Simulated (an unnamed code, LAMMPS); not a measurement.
# Site preference of a vacancy of Al in glassy 85GeO2-15Al2O3 (mol %) (86 atoms)

Aim: make a vacancy of Al at several sites of glassy 85GeO2-15Al2O3 (mol %) (86 atoms), relax each, and compare their energies.

Calculated with the unnamed code; Kohn-Sham DFT, PBEsol, PAW (set soft_2), plane waves.

**1. The structure**

The cell holds 86 atoms: 22 Ge, 8 Al and 56 O. Cell: a = 10.611 Å, b = 10.611 Å, c = 10.611 Å, α = 90.0°, β = 90.0°, γ = 90.0°. 86 atoms (22 Ge, 8 Al, 56 O) placed at random at 3.55 g/cm³, melted at 4000 K for 10 ps at fixed volume with the Morse and Coulomb pair potential with partial charges (Pedone, Malavasi, Menziani, Cormack and Segre, J. Phys. Chem. B 110, 11780 (2006)). Quenched from 4000 K to 300 K at 25 K/ps and fixed volume, held 10 ps at zero pressure, then minimised at fixed cell.

Limits known from the start: The quench rate of 25 K/ps is many orders above laboratory rates, so the cell is likely richer in defects and strain than a real sample. The network of bonds at the start is that of the classical potential that made the cell, and needn't be the one that DFT or experiment would give. Sampling is at Γ alone, for a cell whose shortest periodic width is 11 Å.

**2. Single point at the start**

A single point comes first, to see the forces before anything moves.

input.yaml

```yaml
crystal:
  lattice:
    - [10.61135, 0.0, 0.0]
    - [0.0, 10.61135, 0.0]
    - [0.0, 0.0, 10.61135]
  atoms:
    - { symbol: Ge, position: [0.69156, 0.32319, 0.40961] }
    - { symbol: Ge, position: [0.30409, 0.47016, 0.71458] }
    - { symbol: Ge, position: [0.82227, 0.5285, 0.08053] }
    - { symbol: Ge, position: [0.51128, 0.00944, 0.75289] }
    - { symbol: Ge, position: [0.02603, 0.97174, 0.25878] }
    - { symbol: Ge, position: [0.71373, 0.73376, 0.88639] }
    - { symbol: Ge, position: [0.97924, 0.3131, 0.96774] }
    - { symbol: Ge, position: [0.6714, 0.79343, 0.56889] }
    - { symbol: Ge, position: [0.81803, 0.05527, 0.47677] }
    - { symbol: Ge, position: [0.3916, 0.28126, 0.07275] }
    - { symbol: Ge, position: [0.05792, 0.51592, 0.29996] }
    - { symbol: Ge, position: [0.77127, 0.16102, 0.84096] }
    - { symbol: Ge, position: [0.81761, 0.53656, 0.57792] }
    - { symbol: Ge, position: [0.40338, 0.75558, 0.88691] }
    - { symbol: Ge, position: [0.03052, 0.5856, 0.81856] }
    - { symbol: Ge, position: [0.30227, 0.57017, 0.11121] }
    - { symbol: Ge, position: [0.03068, 0.96814, 0.69235] }
    - { symbol: Ge, position: [0.53347, 0.93523, 0.24748] }
    - { symbol: Ge, position: [0.11439, 0.75397, 0.47592] }
    - { symbol: Ge, position: [0.57799, 0.62167, 0.26242] }
    - { symbol: Ge, position: [0.2709, 0.17261, 0.6538] }
    - { symbol: Ge, position: [0.4059, 0.19488, 0.37805] }
    - { symbol: Al, position: [0.39937, 0.77438, 0.587] }
    - { symbol: Al, position: [0.70743, 0.2543, 0.10263] }
    - { symbol: Al, position: [0.32684, 0.99043, 0.01127] }
    - { symbol: Al, position: [0.15292, 0.23523, 0.2227] }
    - { symbol: Al, position: [0.03399, 0.87498, 0.96608] }
    - { symbol: Al, position: [0.59775, 0.42012, 0.78071] }
    - { symbol: Al, position: [0.52687, 0.52962, 0.52667] }
    - { symbol: Al, position: [0.78959, 0.97398, 0.08026] }
    - { symbol: O, position: [0.72345, 0.92546, 0.49469] }
    - { symbol: O, position: [0.55543, 0.70446, 0.90846] }
    - { symbol: O, position: [0.92185, 0.04384, 0.60089] }
    - { symbol: O, position: [0.68389, 0.29806, 0.81915] }
    - { symbol: O, position: [0.24207, 0.31894, 0.71099] }
    - { symbol: O, position: [0.0223, 0.72129, 0.90656] }
    - { symbol: O, position: [0.17931, 0.57988, 0.21108] }
    - { symbol: O, position: [0.71205, 0.77385, 0.72915] }
    - { symbol: O, position: [0.05684, 0.82667, 0.61215] }
    - { symbol: O, position: [0.31308, 0.41916, 0.04997] }
    - { symbol: O, position: [0.0648, 0.84482, 0.34952] }
    - { symbol: O, position: [0.9068, 0.0449, 0.34225] }
    - { symbol: O, position: [0.02097, 0.46198, 0.92589] }
    - { symbol: O, position: [0.0596, 0.60465, 0.43752] }
    - { symbol: O, position: [0.07227, 0.25164, 0.07925] }
    - { symbol: O, position: [0.7808, 0.67933, 0.51477] }
    - { symbol: O, position: [0.38005, 0.49552, 0.57214] }
    - { symbol: O, position: [0.34046, 0.25066, 0.23333] }
    - { symbol: O, position: [0.42916, 0.923, 0.87217] }
    - { symbol: O, position: [0.16902, 0.05244, 0.68781] }
    - { symbol: O, position: [0.601, 0.51483, 0.38384] }
    - { symbol: O, position: [0.29591, 0.1819, 0.49349] }
    - { symbol: O, position: [0.44661, 0.4532, 0.79936] }
    - { symbol: O, position: [0.27463, 0.77077, 0.49116] }
    - { symbol: O, position: [0.42534, 0.93156, 0.12648] }
    - { symbol: O, position: [0.65609, 0.49046, 0.64332] }
    - { symbol: O, position: [0.75345, 0.85029, 0.9859] }
    - { symbol: O, position: [0.81519, 0.42012, 0.46903] }
    - { symbol: O, position: [0.96898, 0.95622, 0.83951] }
    - { symbol: O, position: [0.09821, 0.35994, 0.30854] }
    - { symbol: O, position: [0.73517, 0.18914, 0.49575] }
    - { symbol: O, position: [0.92192, 0.22498, 0.84555] }
    - { symbol: O, position: [0.41807, 0.13131, 0.71155] }
    - { symbol: O, position: [0.14406, 0.07802, 0.25055] }
    - { symbol: O, position: [0.91892, 0.55361, 0.7006] }
    - { symbol: O, position: [0.67447, 0.99053, 0.19108] }
    - { symbol: O, position: [0.50464, 0.90426, 0.62983] }
    - { symbol: O, position: [0.55174, 0.28578, 0.06814] }
    - { symbol: O, position: [0.66255, 0.05308, 0.78661] }
    - { symbol: O, position: [0.93485, 0.54006, 0.19515] }
    - { symbol: O, position: [0.83051, 0.36562, 0.04413] }
    - { symbol: O, position: [0.17442, 0.55761, 0.75052] }
    - { symbol: O, position: [0.72107, 0.28348, 0.25702] }
    - { symbol: O, position: [0.36611, 0.72357, 0.73558] }
    - { symbol: O, position: [0.76902, 0.12638, 0.00703] }
    - { symbol: O, position: [0.52527, 0.29323, 0.4284] }
    - { symbol: O, position: [0.31563, 0.6795, 0.99486] }
    - { symbol: O, position: [0.69215, 0.58348, 0.15735] }
    - { symbol: O, position: [0.78782, 0.59691, 0.93428] }
    - { symbol: O, position: [0.95463, 0.93563, 0.11418] }
    - { symbol: O, position: [0.34384, 0.1489, 0.99894] }
    - { symbol: O, position: [0.56498, 0.78103, 0.29082] }
    - { symbol: O, position: [0.43625, 0.58049, 0.20041] }
    - { symbol: O, position: [0.47312, 0.05161, 0.34363] }
    - { symbol: O, position: [0.1861, 0.92381, 0.98665] }
    - { symbol: O, position: [0.53718, 0.69426, 0.5411] }
kpoints:
  mp_grid: { grid: [1, 1, 1] }
hamiltonian:
  xc: pbesol
scf:
  occupations: { method: gaussian, width: 0.05 }
output:
  forces: true
```

On the command line:

```sh
$ dft run input.yaml --threads 4 --pin off --max-ram 8192MiB --backend cpu --events-out ev --progress --plain --runs-dir out
```

Numbers of over 12 decimals in the logs are rounded to 6 here.

Output:

```text
[...]
Pseudopotentials: kind: paw
Pseudopotential: Ge, paw, valence charge 14, recommended cutoff 420 eV (normal), Ge.paw
Pseudopotential: Al, paw, valence charge 3, recommended cutoff 420 eV (normal), Al.paw
Pseudopotential: O, paw, valence charge 6, recommended cutoff 420 eV (normal), O.paw
[... 3 lines on functional and potentials left out ...]
Crystal: 86 atoms, lattice volume = 1194.846 Å³
Basis set: ecut = 420 eV, 23439 PW (Γ), exchange–correlation on 144×144×144 points (8 copies of the dense FFT grid, shifted against one another)
Bands: 420, of which v1, the nominal top of the filled ones, is band 334 counted from 1 (333 counted from 0)
Symmetry: 1 space group operations
Space group: P1 (ITA 1), of the structure as read, at distance tolerance 1.1e-4 Å
k-points: 1
[... 10 lines on functional and potentials left out ...]
Initial density: superposition of atomic densities (neutral atoms: chi_scale 0, normalization atom), corrected by the library's trained network
Initial wavefunctions: pseudopotential atomic-orbital guess
[...]
SCF iter   1: F=—  HF=-129190.376083 eV  |F-HF|=—  |Δ(HF+E_count)|=         —  Δρ=1.22e-2  dr2=1.39e0  ethr=1.77e-3  ⟨swp⟩=6.0  Hψ=1551  notcnv=0  defer=59
preconditioner: auto → Resta (q_TF=auto, 2.476 Å⁻¹)  ε∞=2.9  [insulator: Δε(μ)=1.974 eV  Ē_g=20.349 eV  σ=0.050 eV  W_gap=1.00  n_scr=304 (ndim 8)  ℏωp=27.8 eV  f_vac=0.192  D(μ)=0.00/eV (n_scr^D=0)  ε∞_Penn≈2.9]
SCF iter   2: F=—  HF=-129189.988973 eV  |F-HF|=—  |Δ(HF+E_count)|=   3.87e-1  Δρ=1.97e-3  dr2=2.75e-2  ethr=2.08e-4  ⟨swp⟩=2.0  Hψ=661  notcnv=0  defer=77
SCF iter   3: F=—  HF=-129189.988988 eV  |F-HF|=—  |Δ(HF+E_count)|=   1.59e-5  Δρ=8.99e-4  dr2=8.46e-3  ethr=4.11e-6  ⟨swp⟩=3.0  Hψ=677  notcnv=0  defer=44
automatic band count: iteration 3 solves 387 bands in place of 420: the levels show a gap, and the empty bands left out lie too high to hold charge; the band table lists the bands solved (type scf.n_extra_bands for more)
SCF iter   4: F=—  HF=-129189.991171 eV  |F-HF|=—  |Δ(HF+E_count)|=   2.18e-3  Δρ=4.76e-4  dr2=2.33e-3  ethr=1.27e-6  ⟨swp⟩=2.0  Hψ=676  notcnv=0  defer=44
SCF iter   5: F=—  HF=-129189.991002 eV  |F-HF|=—  |Δ(HF+E_count)|=   1.69e-4  Δρ=9.69e-5  dr2=1.45e-4  ethr=3.49e-7  ⟨swp⟩=2.0  Hψ=677  notcnv=0  defer=44
SCF iter   6: F=—  HF=-129189.991120 eV  |F-HF|=—  |Δ(HF+E_count)|=   1.19e-4  Δρ=5.51e-5  dr2=3.51e-5  ethr=2.17e-8  ⟨swp⟩=2.0  Hψ=677  notcnv=0  defer=44
SCF iter   7: F=—  HF=-129189.992440 eV  |F-HF|=—  |Δ(HF+E_count)|=   1.32e-3  Δρ=1.33e-5  dr2=2.27e-6  ethr=5.25e-9  ⟨swp⟩=2.0  Hψ=717  notcnv=0  defer=44
SCF iter   8: F=—  HF=-129189.992443 eV  |F-HF|=—  |Δ(HF+E_count)|=   3.76e-6  Δρ=9.08e-6  dr2=8.68e-7  ethr=3.40e-10  ⟨swp⟩=2.0  Hψ=567  notcnv=0  defer=44
SCF iter   9: F=-129189.992444 eV  HF=-129189.992444 eV  |F-HF|=7.00e-8  |Δ(HF+E_count)|=   1.69e-7  Δρ=2.47e-6  dr2=7.69e-8  ethr=1.50e-11  ⟨swp⟩=3.0  Hψ=1379  notcnv=0
SCF 1 converged in 9 iterations: F = -129189.992444 eV  dr2 = 7.69e-8
[...]
SCF converged after 9 iterations
Free energy (F): -129189.992444 eV
Harris-Foulkes:  -129189.992444 eV  (|F-HF|=7.00e-8)
Internal energy: -129189.992444 eV  (E = F + TS)
E sigma→0 (E₀):  -129189.992444 eV
Fermi energy:    4.973435 eV
--- Per-component energies (eV) ---
[...]
Σ components = -129189.992444   (vs F -129189.992444, Δ=0.00e0)
--- Forces (eV/Å), atoms counted from 1 ---
  atom   1  Ge    -0.44781568    -0.56270959    -1.20510140
  atom   2  Ge     1.63114942    -0.20677420    -0.31795090
  atom   3  Ge     0.03006848     0.58200164     0.63126639
  atom   4  Ge    -0.65327901    -0.85446647    -0.31606126
[...]
atom  86  O     -0.42510806     0.58150679    -0.59845989
  max |Σ_I F_I| component: 1.35e-4 eV/Å
```

It took 21 s on 4 threads of Arm Neoverse V1, shared host; peak memory 1.6 GiB.

Reading the cycles: dr2 is the Hartree energy of the density residual (eV), the measure of convergence; HF is the Harris–Foulkes estimate of the energy, which meets the free energy F at convergence.

The r.m.s. force at the start is 0.75 eV/Å.

**3. Relaxation**

The atoms are relaxed in the fixed cell, aiming at the force tolerance of the input.

input.yaml

```yaml
crystal:
  lattice:
    - [10.61135, 0.0, 0.0]
    - [0.0, 10.61135, 0.0]
    - [0.0, 0.0, 10.61135]
  atoms:
    [... the 86 atom lines of step 2 ...]
kpoints:
  mp_grid: { grid: [1, 1, 1] }
hamiltonian:
  xc: pbesol
scf:
  occupations: { method: gaussian, width: 0.05 }
output:
  forces: true
relax:
  f_tol: 0.05
  max_steps: 120
```

Output:

```text
[...]
Crystal: 86 atoms, lattice volume = 1194.846 Å³
Basis set: ecut = 420 eV, 23439 PW (Γ), exchange–correlation on 144×144×144 points (8 copies of the dense FFT grid, shifted against one another)
Bands: 420, of which v1, the nominal top of the filled ones, is band 334 counted from 1 (333 counted from 0)
Symmetry: 1 space group operations
[...]
k-points: 1
[...]
SCF iter   1: F=—  HF=-129190.376083 eV  |F-HF|=—  |Δ(HF+E_count)|=         —  Δρ=1.22e-2  dr2=1.39e0  ethr=1.77e-3  ⟨swp⟩=6.0  Hψ=1551  notcnv=0  defer=59
[...]
SCF iter   6: F=-129189.992426 eV  HF=-129189.992425 eV  |F-HF|=4.68e-7  |Δ(HF+E_count)|=   9.14e-5  Δρ=5.50e-5  dr2=3.51e-5  ethr=9.36e-9  ⟨swp⟩=2.0  Hψ=1173  notcnv=0
SCF 1 converged in 6 iterations: F = -129189.992426 eV  dr2 = 3.51e-5
[...]
relax step   1: F+E_penalty+E_count = -129189.99242580 eV  Δ(F+E_penalty+E_count) = +0.000e0 eV  max|allowed force component| = 2.058e0 eV/Å  Δτ_max = 0.0000 Å  (6 SCF iters, dr2 threshold 6.25e-5 eV, accepted)
[...]
relax step   2: F+E_penalty+E_count = -129192.80776874 eV  Δ(F+E_penalty+E_count) = -2.815e0 eV  max|allowed force component| = 1.584e0 eV/Å  Δτ_max = 0.1003 Å  (6 SCF iters, dr2 threshold 1.00e-4 eV, accepted)
[...]
relax step   3: F+E_penalty+E_count = -129195.12276689 eV  Δ(F+E_penalty+E_count) = -2.315e0 eV  max|allowed force component| = 4.398e-1 eV/Å  Δτ_max = 0.1950 Å  (7 SCF iters, dr2 threshold 1.00e-4 eV, accepted)
relax step   4: F+E_penalty+E_count = -129195.71285067 eV  Δ(F+E_penalty+E_count) = -5.901e-1 eV  max|allowed force component| = 3.385e-1 eV/Å  Δτ_max = 0.2000 Å  (8 SCF iters, dr2 threshold 1.49e-5 eV, accepted)
relax step   5: F+E_penalty+E_count = -129196.08055460 eV  Δ(F+E_penalty+E_count) = -3.677e-1 eV  max|allowed force component| = 2.399e-1 eV/Å  Δτ_max = 0.1956 Å  (8 SCF iters, dr2 threshold 8.83e-6 eV, accepted)
relax step   6: F+E_penalty+E_count = -129196.28041394 eV  Δ(F+E_penalty+E_count) = -1.999e-1 eV  max|allowed force component| = 3.511e-1 eV/Å  Δτ_max = 0.2000 Å  (7 SCF iters, dr2 threshold 2.89e-5 eV, accepted)
relax step   7: F+E_penalty+E_count = -129196.49314008 eV  Δ(F+E_penalty+E_count) = -2.127e-1 eV  max|allowed force component| = 4.011e-1 eV/Å  Δτ_max = 0.1930 Å  (6 SCF iters, dr2 threshold 6.19e-5 eV, accepted)
relax step   8: F+E_penalty+E_count = -129196.65599819 eV  Δ(F+E_penalty+E_count) = -1.629e-1 eV  max|allowed force component| = 3.744e-1 eV/Å  Δτ_max = 0.1950 Å  (6 SCF iters, dr2 threshold 1.00e-4 eV, accepted)
relax step   9: F+E_penalty+E_count = -129196.81935652 eV  Δ(F+E_penalty+E_count) = -1.634e-1 eV  max|allowed force component| = 4.394e-1 eV/Å  Δτ_max = 0.2000 Å  (7 SCF iters, dr2 threshold 1.00e-4 eV, accepted)
relax step  10: F+E_penalty+E_count = -129196.86435913 eV  Δ(F+E_penalty+E_count) = -4.500e-2 eV  max|allowed force component| = 7.278e-1 eV/Å  Δτ_max = 0.1947 Å  (6 SCF iters, dr2 threshold 1.00e-4 eV, accepted)
relax step  11: F+E_penalty+E_count = -129197.01342495 eV  Δ(F+E_penalty+E_count) = -1.491e-1 eV  max|allowed force component| = 2.311e-1 eV/Å  Δτ_max = 0.2000 Å  (6 SCF iters, dr2 threshold 1.00e-4 eV, accepted)
relax step  12: F+E_penalty+E_count = -129197.02739850 eV  Δ(F+E_penalty+E_count) = -1.397e-2 eV  max|allowed force component| = 5.618e-1 eV/Å  Δτ_max = 0.2000 Å  (8 SCF iters, dr2 threshold 5.39e-6 eV, accepted)
relax step  13: F+E_penalty+E_count = -129197.05346108 eV  Δ(F+E_penalty+E_count) = -2.606e-2 eV  max|allowed force component| = 3.543e-1 eV/Å  Δτ_max = 0.0643 Å  (6 SCF iters, dr2 threshold 3.18e-5 eV, accepted)
relax step  14: F+E_penalty+E_count = -129197.06712424 eV  Δ(F+E_penalty+E_count) = -1.366e-2 eV  max|allowed force component| = 5.395e-2 eV/Å  Δτ_max = 0.0682 Å  (5 SCF iters, dr2 threshold 5.00e-5 eV, accepted)
[...]
relax step  15: F+E_penalty+E_count = -129197.06860412 eV  Δ(F+E_penalty+E_count) = -1.480e-3 eV  max|allowed force component| = 2.509e-2 eV/Å  Δτ_max = 0.0343 Å  (8 SCF iters, accepted)
SCF converged after 8 iterations
Free energy (F): -129197.068604 eV
[...]
Internal energy: -129197.068604 eV  (E = F + TS)
E sigma→0 (E₀):  -129197.068604 eV
Fermi energy:    5.024778 eV
[...]
--- Forces (eV/Å), atoms counted from 1 ---
  atom   1  Ge    -0.00844566    -0.00303249    -0.01287997
  atom   2  Ge    -0.00689428     0.00456653    -0.00470915
  atom   3  Ge     0.00544781     0.00455902     0.00857154
  atom   4  Ge    -0.01025357     0.00285637    -0.00162835
  atom   5  Ge     0.01301759    -0.00486341     0.00922915
  atom   6  Ge    -0.00657674    -0.02508831     0.00304075
  atom   7  Ge     0.02267998     0.01083090     0.02244202
  atom   8  Ge    -0.00271598    -0.00333709    -0.00142635
  atom   9  Ge     0.00290876     0.00071645    -0.00450566
  atom  10  Ge    -0.00857567     0.00552544     0.00331183
  atom  11  Ge     0.00379293     0.00110955     0.00932189
  atom  12  Ge    -0.00050522     0.01520675     0.01340413
  atom  13  Ge    -0.00412311     0.00527539     0.01722507
  atom  14  Ge    -0.00115981    -0.01024002    -0.00200484
[...]
atom  85  O      0.00941598     0.00221016    -0.00084043
  atom  86  O     -0.00238248     0.00598806     0.01520989
  max |Σ_I F_I| component: 5.45e-5 eV/Å
--- Relaxed structure (15 steps of the walk, 15 accepted, 0 SCFs on fresh bases) ---
  F+E_penalty+E_count = -129197.06860412 eV   max|allowed force component| = 2.509e-2 eV/Å
  atoms:
    - { symbol: Ge, position: [0.696684, 0.258730, 0.434709] }
    - { symbol: Ge, position: [0.284831, 0.468551, 0.701418] }
    - { symbol: Ge, position: [0.812240, 0.549001, 0.107241] }
    - { symbol: Ge, position: [0.510965, 0.025765, 0.758644] }
[...]
- { symbol: O, position: [0.553151, 0.704129, 0.564853] }
```

Wall time 3.5 min (4 threads); peak memory 1.6 GiB.

The relaxation converged after 15 steps, 7.08 eV below its start, with a largest force component of 0.025 eV/Å.

[end of part 1 of 4]

[Logs are printed without paths, hosts, clocks, repeated set-up lines and the standing remarks that a program may print on its own settings, such as how far it seeks lower states.]

[Hosts, paths, dates, database ids (printed as entryN), source tags and the programs' standing remarks are cut or masked in the printed files.]
